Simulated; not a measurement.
# TiClO: parallel and opposed starts, part 2 of 2

A self-consistent run ends on one state, which hangs on the start. Several orders of TiClO are therefore started and their energies compared.

Plane-wave spin-polarised DFT; first run at PBE with U = 3 eV on Ti d; each input names its own settings.

So far, largest site moment (μB): step 2 (order 1, typed as ferro ++) 0.681; step 6 (order 5, typed as antiferro q=(1/2,0,0) +−+−) 0.656; step 7 (start 6: antiferro q=(1/2,1/2,0) +−+−) 0.657; step 8 (order 7, typed as antiferro +−) 0.678; step 9 (order 8, typed as ferro ++) 0.681.

The database entry behind the starting cell differs from later determinations by our own check (old inner coordinates), so it need not match the best structure at ambient conditions.

## Step 10: Order 9, typed as antiferro q=(0,1/2,0) +−+−

The same order again, its shells started from the orbital state of the lowest run.

File input.yaml:

```yaml
crystal:
  lattice:
    - [3.38, 0.0, 0.0]
    - [0.0, 7.58, 0.0]
    - [0.0, 0.0, 8.03]
  atoms:
    - { symbol: Ti, position: [0.0, 0.25, 0.122], spin: 1.0 }
    - { symbol: Ti, position: [0.0, 0.75, 0.122], spin: -1.0 }
    - { symbol: Ti, position: [0.5, 0.0, 0.878], spin: 1.0 }
    - { symbol: Ti, position: [0.5, 0.5, 0.878], spin: -1.0 }
    - { symbol: Cl, position: [0.5, 0.25, 0.32] }
    - { symbol: Cl, position: [0.5, 0.75, 0.32] }
    - { symbol: Cl, position: [0.0, 0.0, 0.68] }
    - { symbol: Cl, position: [0.0, 0.5, 0.68] }
    - { symbol: O, position: [0.5, 0.25, 0.935] }
    - { symbol: O, position: [0.5, 0.75, 0.935] }
    - { symbol: O, position: [0.0, 0.0, 0.065] }
    - { symbol: O, position: [0.0, 0.5, 0.065] }
magnetization:
  spin_polarized: true
kpoints:
  mp_grid: { grid: [8, 3, 4] }
hamiltonian:
  xc: pbe
  hubbard:
    occupation_matrices:
      a0_more:
        matrix:
          - [0.8324, -0.0017, 0.0, -0.2923, 0.0001]
          - [-0.0017, 0.2031, 0.0, 0.0005, 0.0]
          - [0.0, 0.0, 0.1275, 0.0, -0.0008]
          - [-0.2923, 0.0005, 0.0, 0.3968, 0.0]
          - [0.0001, 0.0, -0.0008, 0.0, 0.118]
      a0_less:
        matrix:
          - [0.1005, 0.0001, 0.0, 0.0701, 0.0]
          - [0.0001, 0.1954, 0.0, 0.0004, 0.0]
          - [0.0, 0.0, 0.1151, 0.0, 0.0005]
          - [0.0701, 0.0004, 0.0, 0.1951, 0.0]
          - [0.0, 0.0, 0.0005, 0.0, 0.1052]
      a1_more:
        matrix:
          - [0.8324, -0.0017, 0.0, -0.2923, 0.0001]
          - [-0.0017, 0.2031, 0.0, 0.0005, 0.0]
          - [0.0, 0.0, 0.1275, 0.0, -0.0008]
          - [-0.2923, 0.0005, 0.0, 0.3968, 0.0]
          - [0.0001, 0.0, -0.0008, 0.0, 0.118]
      a1_less:
        matrix:
          - [0.1005, 0.0001, 0.0, 0.0701, 0.0]
          - [0.0001, 0.1954, 0.0, 0.0004, 0.0]
          - [0.0, 0.0, 0.1151, 0.0, 0.0005]
          - [0.0701, 0.0004, 0.0, 0.1951, 0.0]
          - [0.0, 0.0, 0.0005, 0.0, 0.1052]
    sites:
      - { site: 0, l: d, u_eff: 3.0, starting_ns: [{ spin: up, occupation_matrix: a0_more }, { spin: down, occupation_matrix: a0_less }] }
      - { site: 1, l: d, u_eff: 3.0, starting_ns: [{ spin: up, occupation_matrix: a0_less }, { spin: down, occupation_matrix: a0_more }] }
      - { site: 2, l: d, u_eff: 3.0, starting_ns: [{ spin: up, occupation_matrix: a1_more }, { spin: down, occupation_matrix: a1_less }] }
      - { site: 3, l: d, u_eff: 3.0, starting_ns: [{ spin: up, occupation_matrix: a1_less }, { spin: down, occupation_matrix: a1_more }] }
scf:
  occupations: { method: fermi_dirac, width: 0.1 }
  lower_state_search: "off"
checkpoint:
  write: ground.run
  compress: false
  write_wavefunctions: false
  write_every: 100000
```

The run is started by

```
$ dft run input.yaml --threads 4 --pin off --max-ram 8192MiB --backend cpu --events-out ev --progress --plain --runs-dir out
```

The job ended after 22 s (4 threads of Arm Neoverse V1, shared host; peak memory 1.4 GiB).

The run ends antiferromagnetic, with moments up to 0.680 μB.

It ends on the same state as the earlier run of this order.

## Step 11: Ranking

Lowest of the starts tried; no proof of the ground state. Ranking, by row:

```
                 typed order        final state  order kept  energy over the lowest (meV an atom)  energy (meV a magnetic atom)  largest moment (μB)  net moment (μB a cell)  atoms
  antiferro q=(1/2,0,0) +-+-  antiferromagnetic         yes                                     0                             0                0.656                       0     12
antiferro q=(1/2,1/2,0) +-+-  antiferromagnetic         yes                                 0.084                         0.253                0.657                       0     12
                antiferro +-  antiferromagnetic         yes                                 7.474                         22.42                0.678                       0      6
                    ferro ++      ferromagnetic         yes                                 7.639                         22.92                0.681                       2      6
  antiferro q=(0,1/2,0) +-+-  antiferromagnetic         yes                                 7.667                            23                 0.68                       0     12
```

## Step 12: Against a Heisenberg model

Couplings from a run on the lowest state (constrained moments), the nearest shells, then any above a tenth of the largest J:

```
 pair  distance (Å)  mean J (meV)  range within the shell (meV)
Ti–Ti          3.21       -0.0529                          0.25
Ti–Ti          3.38         -5.47                             0
Ti–Ti          3.79        0.0733                             0
Ti–Ti          5.08      -0.00218                             0
Ti–Ti          5.76        0.0257                        0.0062
Ti–Ti          6.25        0.0121                             0
Ti–Ti          6.58       0.00447                             0
Ti–Ti          6.76        0.0193                             0
```

With E = −Σ J e·e over ordered pairs, summed pair by pair out to 10.50 Å, the orders cost (meV a magnetic atom):

| typed order | self-consistent | from the couplings |
| --- | --- | --- |
| antiferro q=(1/2,0,0) +-+- | 0.0 | 0.0 |
| antiferro q=(1/2,1/2,0) +-+- | 0.3 | 0.8 |
| antiferro +- | 22.4 | 22.4 |
| ferro ++ | 22.9 | 22.5 |
| antiferro q=(0,1/2,0) +-+- | 23.0 | 22.7 |

## Step 13: Summary of results

```json
{
 "lowest state found": "antiferromagnetic (typed antiferro q=(1/2,0,0) +−+−)",
 "largest site moment in that state": "0.656 μB",
 "net moment a cell in that state": "0 μB",
 "next state": "antiferromagnetic, 0.253 meV a magnetic atom higher"
}
```

What this shows: Of the runs that finished, the antiferromagnetic state from the start «antiferro q=(1/2,0,0) +−+−» lies lowest, with moments up to 0.656 μB, 0.25 meV a magnetic atom below the next, another antiferromagnetic state. The two lowest states lie so close that the mesh, the functional or spin–orbit coupling could swap them. The moments on Ti change by no more than 4 % between the orders, so they keep their size. The couplings rank the orders as the self-consistent runs do; the largest miss is 0.576 meV, on an order at 0.253 meV.

Caveats: The k meshes of the cells are not all equivalent, which blurs small differences. Only 5 distinct end states were reached, which is no proof of the ground state: further patterns and wavevectors are not in the ranking. The cell is a database entry; whether it is the phase that this substance takes at low temperature was not checked, so the results belong to this structure alone. The program's own search for lower states was off in the run that this rests on.

[Logs and program files are shortened in this print: banners, set-up blocks, solver, clock and traceback lines can be left out without a mark of their own.]

[Logs are printed without paths, hosts, clocks, repeated set-up lines and the standing remarks that a program may print on its own settings, such as how far it seeks lower states.]

[Hosts, paths, dates, database ids (printed as entryN), source tags and the programs' standing remarks are cut or masked in the printed files.]

[Where a cell is said to come from a database of computed structures, the database is the Materials Project.]
